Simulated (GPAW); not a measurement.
Records of electronic-structure calculations.

```cif
data_hgs
_symmetry_space_group_name_H-M 'P3_221'
_symmetry_Int_Tables_number 154
_cell_length_a 4.4307
_cell_length_b 4.4307
_cell_length_c 9.7456
_cell_angle_alpha 90.000
_cell_angle_beta 90.000
_cell_angle_gamma 120.000
_cell_volume 165.69
loop_
_atom_site_label
_atom_site_type_symbol
_atom_site_symmetry_multiplicity
_atom_site_Wyckoff_symbol
_atom_site_fract_x
_atom_site_fract_y
_atom_site_fract_z
_atom_site_occupancy
Hg1 Hg 3 a 0.24155 0.00000 0.66667 1
S1 S 3 b 0.54349 0.00000 0.16667 1
_calc_subject 'HgS (P3_221): G0W0 with GPAW, start to end'
_calc_method 'DFT, PBE, plane waves, PAW (and 1 further level or step)'
_calc_program 'GPAW 26.7.0'
_calc_settings_of_one_run 'cutoff 450 eV, GPAW PAW setups 1.2.1 data release, 3×3×2 k-mesh, nbands 386'
_calc_cost '4 runs, 5 min in all on 4 MPI ranks of Arm Neoverse V1, shared host (the runs of this entry)'
_calc_notes 'The cell and positions are those that the Materials Project relaxed with its own functionals (PBE, PBE+U or r2SCAN), kept fixed. Limits: no spin-orbit coupling. Bands and cutoff are finite, so the gap is not at the basis limit. The miss can reach some tenths of an eV and take either sign; the mesh is an error of its own. The 3×3×2 mesh is coarse for this cell, which bears on the long-range parts of exchange and screening.'
_calc_pbe_gap '1.70 eV, indirect (only 27 meV under the direct gap)'
_calc_g0w0_gap_on_the_mesh '2.75 eV'
_calc_gw_settings '3×3×2 mesh, 174 bands, screening to 60 eV, Godby-Needs plasmon pole'
_calc_known_limits 'not at the basis limit; no spin-orbit coupling; coarse k mesh'
```

[Paths, hosts, dates, memory and timing lines, banners, echoed tables and standing remarks are left out of the program output.]

[Logs are printed without paths, hosts, clocks, repeated set-up lines and the standing remarks that a program may print on its own settings, such as how far it seeks lower states.]

[Runs of the session that timed out or met a known fault of the program may be left out.]

[Hosts, paths, dates, database ids (printed as entryN), source tags and the programs' standing remarks are cut or masked in the printed files.]
